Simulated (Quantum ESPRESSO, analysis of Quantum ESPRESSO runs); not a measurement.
# Reproducing a measured charge-transition level: Ni on the Ga site in GaAs (Quantum ESPRESSO)

Subject: Ni on the Ga site in GaAs. Wanted: its charge-transition level, in one set-up (PBE, GBRV 1.5 PBE, cutoffs x 0.3, 32-site cell, PBE lattice, k: the single point 1/4 1/4 1/4 then 2x2x2 shifted, dielectric constants 10.9 and 12.9 (handbook)). The model is a cell of 32 host atoms with 1 Ga taken out and 1 Ni put in. The level is the Fermi energy at which two charge states have equal formation energy, after a correction for the images of the charge.

**The experiment.** (0/-1) level above the valence-band top: 0.22 eV (quoted in “First-principles investigation of the assumptions underlying model-Hamiltonian approaches to ferromagnetism of 3d impurities in III-V semiconductors”, 2004, Priya Mahadevan and Alex Zunger, quoting earlier work (2003)). (-1/-2) level above the valence-band top: 1.13 eV (quoted in “First-principles investigation of the assumptions underlying model-Hamiltonian approaches to ferromagnetism of 3d impurities in III-V semiconductors”, 2004, Priya Mahadevan and Alex Zunger, quoting earlier work (2003)). The runs below try to reproduce this.

Main program and level: Quantum ESPRESSO 7.5; Quantum ESPRESSO plane-wave DFT, PBE, GBRV 1.5 PBE potentials; relaxation of all atoms of a defect supercell.

## (1) Starting point

The cell holds 32 atoms: 15 Ga, 1 Ni and 16 As. Cell: a = 7.921 Å, b = 7.921 Å, c = 7.921 Å, α = 109.5°, β = 109.5°, γ = 109.5°. It derives from GaAs (space group F-43m). Nearest the centre at fractional (0.250, 0.500, 0.250): Ni7 at 0.05 Å, As19 at 1.94 Å, As23 at 1.95 Å, As22 at 1.95 Å, As28 at 1.99 Å, Ga1 at 3.19 Å, Ga6 at 3.20 Å, Ga2 at 3.20 Å.

The host's primitive cell comes from a first run (Quantum ESPRESSO plane-wave DFT, PBE, GBRV 1.5 PBE potentials; relaxation of cell and atoms of a defect-free cell): vectors of 3.234, 3.234 and 3.234 Å. That is 11.96 Å³ an atom, 47.1 % under the diffraction cell's volume. The supercell is built on it.

## (2) Relaxation, charge 0

Every later number rests on the structure around the defect, so the atoms are relaxed at the host's lattice first.

File pw.in:

```
&CONTROL
  calculation = 'relax'
  prefix = 'pwscf'
  outdir = './tmp'
  pseudo_dir = './pseudo'
  tprnfor = .true.
  disk_io = 'low'
  nstep = 70
  forc_conv_thr = 0.00078
  etot_conv_thr = 0.0001
/
&SYSTEM
  ibrav = 0
  nat = 32
  ntyp = 3
  ecutwfc = 14
  ecutrho = 108
  nbnd = 197
  occupations = 'smearing'
  smearing = 'fd'
  degauss = 0.00073499
  nspin = 2
  starting_magnetization(1) = 0.0263
  starting_magnetization(2) = 0.0278
  starting_magnetization(3) = 0.1
  tot_magnetization = 3
  nosym = .true.
/
&ELECTRONS
  conv_thr = 3d-08
  electron_maxstep = 100
  mixing_beta = 0.3
/
&IONS
  ion_dynamics = 'bfgs'
/
ATOMIC_SPECIES
Ga    69.7230 ga_pbe_v1.4.uspp.F.UPF
Ni    58.6934 ni_pbe_v1.4.uspp.F.UPF
As    74.9216 as_pbe_v1.uspp.F.UPF
CELL_PARAMETERS angstrom
  -4.5732571362    4.5732571362   -4.5732571362
   4.5732571362    4.5732571362    4.5732571362
   4.5732571362   -4.5732571362   -4.5732571362
ATOMIC_POSITIONS crystal
Ga     0.0023575946    0.0061747944    0.0065794025
Ga    -0.0018468914    0.2512406142    0.7555778393
Ga     0.0026040499    0.4954364505    0.5015243349
Ga    -0.0013132701    0.7559017923    0.2508506227
Ga     0.2474183659    0.0045143526    0.7483106486
Ga     0.2450394461    0.2493060327    0.4935760702
Ni     0.2454288400    0.5029485763    0.2507088330
Ga     0.2479607014    0.7428512970   -0.0049811433
Ga     0.5045536523   -0.0029865803    0.4993411286
Ga     0.4960711177    0.2501053717    0.2537995052
Ga     0.5018646661    0.5049308593   -0.0025633536
Ga     0.4926349289    0.7457695479    0.7479827207
Ga     0.7541667369   -0.0004504311    0.2464886986
Ga     0.7491929572    0.2429620989   -0.0031495548
Ga     0.7554206374    0.4979894631    0.7518040418
Ga     0.7461178006    0.7513045226    0.5036610797
As    -0.0052674330    0.0010617423    0.7455636096
As    -0.0062111069    0.2489181000    0.5008071609
As     0.0033133177    0.4965600027    0.2468859642
As     0.0024595393    0.7558818886   -0.0012906432
As     0.2448545676   -0.0064272881    0.4931445544
As     0.2441308921    0.2512769438    0.2495248201
As     0.2437896404    0.4964959775    0.0005022794
As     0.2529297867    0.7454744415    0.7479768508
As     0.4974208295   -0.0068696904    0.2440697628
As     0.5047477654    0.2473954949   -0.0009548233
As     0.4931856469    0.4961959422    0.7435029178
As     0.5051111862    0.7484488539    0.4984596145
As     0.7471289098    0.0007114698   -0.0062200093
As     0.7476789882    0.2552179979    0.7512628197
As     0.7542345430    0.4973996424    0.5033920169
As     0.7487806007    0.7429325519    0.2485734677
K_POINTS crystal
1
0.25 0.25 0.25 1.0
```

Launch:

```
$ OMP_NUM_THREADS=1 mpirun -n 8 pw.x -in pw.in > pw.out
```

What it wrote:

```text
This program is part of the open-source Quantum ESPRESSO suite
     for quantum simulation of materials; please cite
         "P. Giannozzi et al., J. Phys.:Condens. Matter 21 395502 (2009);
         "P. Giannozzi et al., J. Phys.:Condens. Matter 29 465901 (2017);
         "P. Giannozzi et al., J. Chem. Phys. 152 154105 (2020);
          URL
     in publications or presentations arising from this work. More details at

     Subspace diagonalization in iterative solution of the eigenvalue problem:
     one sub-group per band group will be used
     scalapack distributed-memory algorithm (size of sub-group:  2*  2 procs)

     --------------------
     sticks:   dense  smooth     PW     G-vecs:    dense   smooth      PW
     Min         227     117     34                 6105     2271     361
     Max         228     118     35                 6106     2272     363
     Sum        1817     941    277                48845    18173    2899

     Using Slab Decomposition

     bravais-lattice index     =            0
     lattice parameter (alat)  =      14.9687  a.u.
     unit-cell volume          =    2581.8646 (a.u.)^3
     number of atoms/cell      =           32
     number of atomic types    =            3
     number of electrons       =       383.00 (up: 193.00, down: 190.00)
     number of Kohn-Sham states=          197
     kinetic-energy cutoff     =      14.0000  Ry
     charge density cutoff     =     108.0000  Ry
     scf convergence threshold =      3.0E-08
     mixing beta               =       0.3000
     number of iterations used =            8  plain     mixing
     energy convergence thresh.=      1.0E-04
     force convergence thresh. =      7.8E-04
     Exchange-correlation= SLA  PW   PBE  PBE
                           (   1   4   3   4   0   0   0)
     nstep                     =           70

     celldm(1)=  14.968736  celldm(2)=   0.000000  celldm(3)=   0.000000
     celldm(4)=   0.000000  celldm(5)=   0.000000  celldm(6)=   0.000000

     crystal axes: (cart. coord. in units of alat)
               a(1) = (  -0.577350   0.577350  -0.577350 )
               a(2) = (   0.577350   0.577350   0.577350 )
               a(3) = (   0.577350  -0.577350  -0.577350 )

     reciprocal axes: (cart. coord. in units 2 pi/alat)
               b(1) = (  0.000000  0.866025 -0.866025 )
               b(2) = (  0.866025  0.866025 -0.000000 )
               b(3) = (  0.866025  0.000000 -0.866025 )

     PseudoPot. # 1 for Ga read from file:
     ga_pbe_v1.4.uspp.F.UPF
     Pseudo is Ultrasoft + core correction, Zval = 19.0
     Generated by new atomic code, or converted to UPF format
     Using radial grid of  871 points,  6 beta functions with:
                l(1) =   0
                l(2) =   0
                l(3) =   1
                l(4) =   1
                l(5) =   2
                l(6) =   2
     Q(r) pseudized with  8 coefficients,  rinner =    1.250   1.250   1.250
                                                       1.250   1.250

     PseudoPot. # 2 for Ni read from file:
     ni_pbe_v1.4.uspp.F.UPF
     Pseudo is Ultrasoft + core correction, Zval = 18.0
     Generated by new atomic code, or converted to UPF format
     Using radial grid of  865 points,  6 beta functions with:
                l(1) =   0
                l(2) =   0
                l(3) =   1
                l(4) =   1
                l(5) =   2
                l(6) =   2
     Q(r) pseudized with 10 coefficients,  rinner =    0.980   0.980   0.980
                                                       0.980   0.980

     PseudoPot. # 3 for As read from file:
     as_pbe_v1.uspp.F.UPF
     Pseudo is Ultrasoft + core correction, Zval =  5.0
     Generated by new atomic code, or converted to UPF format
     Using radial grid of  875 points,  6 beta functions with:
                l(1) =   0
                l(2) =   0
                l(3) =   1
                l(4) =   1
                l(5) =   2
                l(6) =   2
     Q(r) pseudized with  8 coefficients,  rinner =    1.300   1.300   1.300
                                                       1.300   1.300

     atomic species   valence    mass     pseudopotential
     Ga               19.00    69.72300     Ga( 1.00)
     Ni               18.00    58.69340     Ni( 1.00)
     As                5.00    74.92160     As( 1.00)

     Starting magnetic structure
     atomic species   magnetization
     Ga              0.026
     Ni              0.028
     As              0.100

     No symmetry found

   Cartesian axes

     site n.     atom                  positions (alat units)
         1        Ga     tau(   1) = (   0.0060025   0.0011276  -0.0015948  )
         2        Ga     tau(   2) = (   0.5823532  -0.2922455  -0.2901129  )
         3        Ga     tau(   3) = (   0.5740921  -0.0020114  -0.0050183  )
         4        Ga     tau(   4) = (   0.5820070   0.2908332   0.2923496  )
         5        Ga     tau(   5) = (   0.2917967  -0.2865839  -0.5722781  )
         6        Ga     tau(   6) = (   0.2874296   0.0004442  -0.2825030  )
         7        Ni     tau(   7) = (   0.2934259   0.2873291   0.0039323  )
         8        Ga     tau(   8) = (   0.2828494   0.5749214   0.2886011  )
         9        Ga     tau(   9) = (  -0.0047338   0.0012851  -0.5813232  )
        10        Ga     tau(  10) = (   0.0045228   0.2842740  -0.2885396  )
        11        Ga     tau(  11) = (   0.0002903   0.5827536   0.0032502  )
        12        Ga     tau(  12) = (   0.5779954   0.2831451  -0.2857007  )
        13        Ga     tau(  13) = (  -0.2933681   0.2928480  -0.5779887  )
        14        Ga     tau(  14) = (  -0.2940909   0.5746394  -0.2904541  )
        15        Ga     tau(  15) = (   0.2854263   0.2896024  -0.5826822  )
        16        Ga     tau(  16) = (   0.2937834   0.5737483  -0.2877943  )
        17        As     tau(  17) = (   0.4341055  -0.4328795  -0.4267972  )
        18        As     tau(  18) = (   0.4364401  -0.1490142  -0.1418422  )
        19        As     tau(  19) = (   0.4273158   0.1460623   0.1422364  )
        20        As     tau(  20) = (   0.4342434   0.4385738   0.4357337  )
        21        As     tau(  21) = (   0.1396395  -0.1470611  -0.4297948  )
        22        As     tau(  22) = (   0.1481890   0.1419606  -0.1399374  )
        23        As     tau(  23) = (   0.1461901   0.4271141   0.1456101  )
        24        As     tau(  24) = (   0.7162154   0.1445843  -0.1474738  )
        25        As     tau(  25) = (  -0.1502385   0.1423061  -0.4320660  )
[...]
Ga               0.4184452223        0.7122753153        0.7526715721
Ga               0.8341766155        0.0760660426        0.2876824558
Ga               0.7121106503        0.1723518469        0.0047266532
Ga               0.8312714791        0.5810141843        0.7875246524
Ga               0.6990826385        0.6663215145        0.4973586234
[...]
NEW-OLD atomic charge density approx. for the potential

     Check: negative core charge=   -0.000059
     Generating pointlists ...

     Self-consistent Calculation

     iteration #  1     ecut=    14.00 Ry     beta= 0.30
     Davidson diagonalization with overlap
     ethr =  1.00E-06,  avg # of iterations =  3.0

     Threshold (ethr) on eigenvalues was too large:
     Diagonalizing with lowered threshold

     Davidson diagonalization with overlap
     ethr =  2.70E-08,  avg # of iterations =  4.0

     total energy              =   -7098.15613451 Ry
     estimated scf accuracy    <       0.00010740 Ry

     total magnetization       =     3.00 Bohr mag/cell
     absolute magnetization    =     3.03 Bohr mag/cell

     iteration #  2     ecut=    14.00 Ry     beta= 0.30
     Davidson diagonalization with overlap
     ethr =  2.80E-08,  avg # of iterations =  2.0

     total energy              =   -7098.15610286 Ry
     estimated scf accuracy    <       0.00004735 Ry

     total magnetization       =     3.00 Bohr mag/cell
     absolute magnetization    =     3.03 Bohr mag/cell

     iteration #  3     ecut=    14.00 Ry     beta= 0.30
     Davidson diagonalization with overlap
     ethr =  1.24E-08,  avg # of iterations =  2.0

     total energy              =   -7098.15610280 Ry
     estimated scf accuracy    <       0.00000618 Ry

     total magnetization       =     3.00 Bohr mag/cell
     absolute magnetization    =     3.03 Bohr mag/cell

     iteration #  4     ecut=    14.00 Ry     beta= 0.30
     Davidson diagonalization with overlap
     ethr =  1.61E-09,  avg # of iterations =  2.5

     total energy              =   -7098.15610350 Ry
     estimated scf accuracy    <       0.00000095 Ry

     total magnetization       =     3.00 Bohr mag/cell
     absolute magnetization    =     3.03 Bohr mag/cell

     iteration #  5     ecut=    14.00 Ry     beta= 0.30
     Davidson diagonalization with overlap
     ethr =  2.47E-10,  avg # of iterations =  2.0

     total energy              =   -7098.15610358 Ry
     estimated scf accuracy    <       0.00000021 Ry

     total magnetization       =     3.00 Bohr mag/cell
     absolute magnetization    =     3.03 Bohr mag/cell

     iteration #  6     ecut=    14.00 Ry     beta= 0.30
     Davidson diagonalization with overlap
     ethr =  5.42E-11,  avg # of iterations =  2.0

     total energy              =   -7098.15610361 Ry
     estimated scf accuracy    <       0.00000002 Ry

     total magnetization       =     3.00 Bohr mag/cell
     absolute magnetization    =     3.03 Bohr mag/cell

     iteration #  7     ecut=    14.00 Ry     beta= 0.30
     Davidson diagonalization with overlap
     ethr =  4.60E-12,  avg # of iterations =  3.5

     total energy              =   -7098.15610361 Ry
     estimated scf accuracy    <          4.0E-09 Ry

     total magnetization       =     3.00 Bohr mag/cell
     absolute magnetization    =     3.03 Bohr mag/cell

     iteration #  8     ecut=    14.00 Ry     beta= 0.30
     Davidson diagonalization with overlap
     ethr =  1.04E-12,  avg # of iterations =  3.0

     total energy              =   -7098.15610362 Ry
     estimated scf accuracy    <          8.2E-10 Ry

     total magnetization       =     3.00 Bohr mag/cell
     absolute magnetization    =     3.03 Bohr mag/cell

     iteration #  9     ecut=    14.00 Ry     beta= 0.30
     Davidson diagonalization with overlap
     ethr =  2.14E-13,  avg # of iterations =  4.0

     Magnetic moment per site  (integrated on atomic sphere of radius R)
[...]
atom  25 (R=0.089)  charge=  0.9729  magn=  0.0084
     atom  26 (R=0.089)  charge=  0.9765  magn=  0.0111
     atom  27 (R=0.089)  charge=  0.9776  magn=  0.0085
     atom  28 (R=0.089)  charge=  0.9787  magn=  0.0081
     atom  29 (R=0.089)  charge=  0.9777  magn=  0.0092
     atom  30 (R=0.089)  charge=  0.9759  magn=  0.0082
     atom  31 (R=0.089)  charge=  0.9769  magn=  0.0128
     atom  32 (R=0.089)  charge=  0.9724  magn=  0.0173

     End of self-consistent calculation

 ------ SPIN UP ------------

          k = 0.4330 0.4330-0.4330 (  2316 PWs)   bands (ev):

[...]
17.4084  17.9788  18.0777  18.2255  18.4980

 ------ SPIN DOWN ----------

          k = 0.4330 0.4330-0.4330 (  2316 PWs)   bands (ev):

[...]
3.9186   3.9677   4.0122   4.0420   4.7207   4.8512   4.8844   4.9277
     5.8575   5.9410   6.0230   6.1046   7.6095   7.7374   7.7797   7.8508
     8.7655   8.8919   8.9706   9.0977   9.6757   9.7768   9.8788  10.1025
    11.2839  11.8066  11.9917  12.0653  12.1136  12.1830  12.2631  12.3977
    12.5243  12.6167  12.6355  12.8140  13.0772  13.3809  13.5323  13.7668
    13.8314  13.9608  14.1267  14.2371  14.4014  14.8988  15.0068  15.0807
    15.1454  15.7429  15.7737  15.8209  15.8732  15.9070  15.9628  16.0433
    16.1053  16.1387  16.2066  16.3447  17.1014  17.2526  17.4413  17.4933
    17.6065  18.0803  18.1773  18.3269  18.6062

     the spin up/dw Fermi energies are    17.7008   17.3469 ev

!    total energy              =   -7098.15610362 Ry
     estimated scf accuracy    <          1.3E-10 Ry
     smearing contrib. (-TS)   =      -0.00000123 Ry
     internal energy E=F+TS    =   -7098.15610239 Ry

     The total energy is F=E-TS. E is the sum of the following terms:
     one-electron contribution =   -4818.23991303 Ry
     hartree contribution      =    2574.16741385 Ry
     xc contribution           =   -1241.88267574 Ry
     ewald contribution        =   -3612.20092747 Ry

     total magnetization       =     3.00 Bohr mag/cell
     absolute magnetization    =     3.03 Bohr mag/cell

     convergence has been achieved in   9 iterations

     Forces acting on atoms (cartesian axes, Ry/au):

[...]
atom   25 type  3   force =    -0.00029483    0.00024038    0.00021859
     atom   26 type  3   force =     0.00001429   -0.00008271    0.00022907
     atom   27 type  3   force =     0.00008779   -0.00015729    0.00015213
     atom   28 type  3   force =    -0.00073119   -0.00039360    0.00053643
     atom   29 type  3   force =    -0.00001805    0.00023316    0.00009687
     atom   30 type  3   force =     0.00029286   -0.00037148   -0.00006020
     atom   31 type  3   force =     0.00010516    0.00024814   -0.00014919
     atom   32 type  3   force =    -0.00040058    0.00056207   -0.00017651

     Total force =     0.003142     Total SCF correction =     0.000052
     Energy error            =      1.2E-05 Ry
     Gradient error          =      7.3E-04 Ry/Bohr

     bfgs converged in  64 scf cycles and  62 bfgs steps
     (criteria: energy <  1.0E-04 Ry, force <  7.8E-04 Ry/Bohr)

     End of BFGS Geometry Optimization

     Final energy             =   -7098.1561036191 Ry

     File ./tmp/pwscf.bfgs deleted, as requested
Begin final coordinates

ATOMIC_POSITIONS (crystal)
[...]
As               0.4532915868       -0.0574963723        0.0438076114
As               0.6609797126        0.4147098502        0.2096510215
As               0.4520210074        0.4547184176        0.5324078894
As               0.6555509459        0.9164914357        0.7107370716
As               0.7929722249       -0.1667559494       -0.0057730709
As               0.5917607798        0.3027087080        0.7544765897
As               0.7918735037        0.3279218627        0.4906670573
As               0.5805547128        0.7915319539        0.2634699774
End final coordinates

=------------------------------------------------------------------------------=
   JOB DONE.
=------------------------------------------------------------------------------=
```

Run time: 13 min. Hardware: 8 MPI ranks of Arm Neoverse V2, shared host; peak memory 0.66 GiB; 1.8 h of CPU time.

The run converged, but on settings that a careful run would not use, so its numbers are not the defect's.

(Continued in part 2 of 3.)

[Logs are printed without paths, hosts, clocks, repeated set-up lines and the standing remarks that a program may print on its own settings, such as how far it seeks lower states.]

[Hosts, paths, dates, database ids (printed as entryN), source tags and the programs' standing remarks are cut or masked in the printed files.]

[For some hosts the program warned that the k-mesh of the response run may be too coarse for force constants and the static dielectric constant; such warnings are not shown here.]
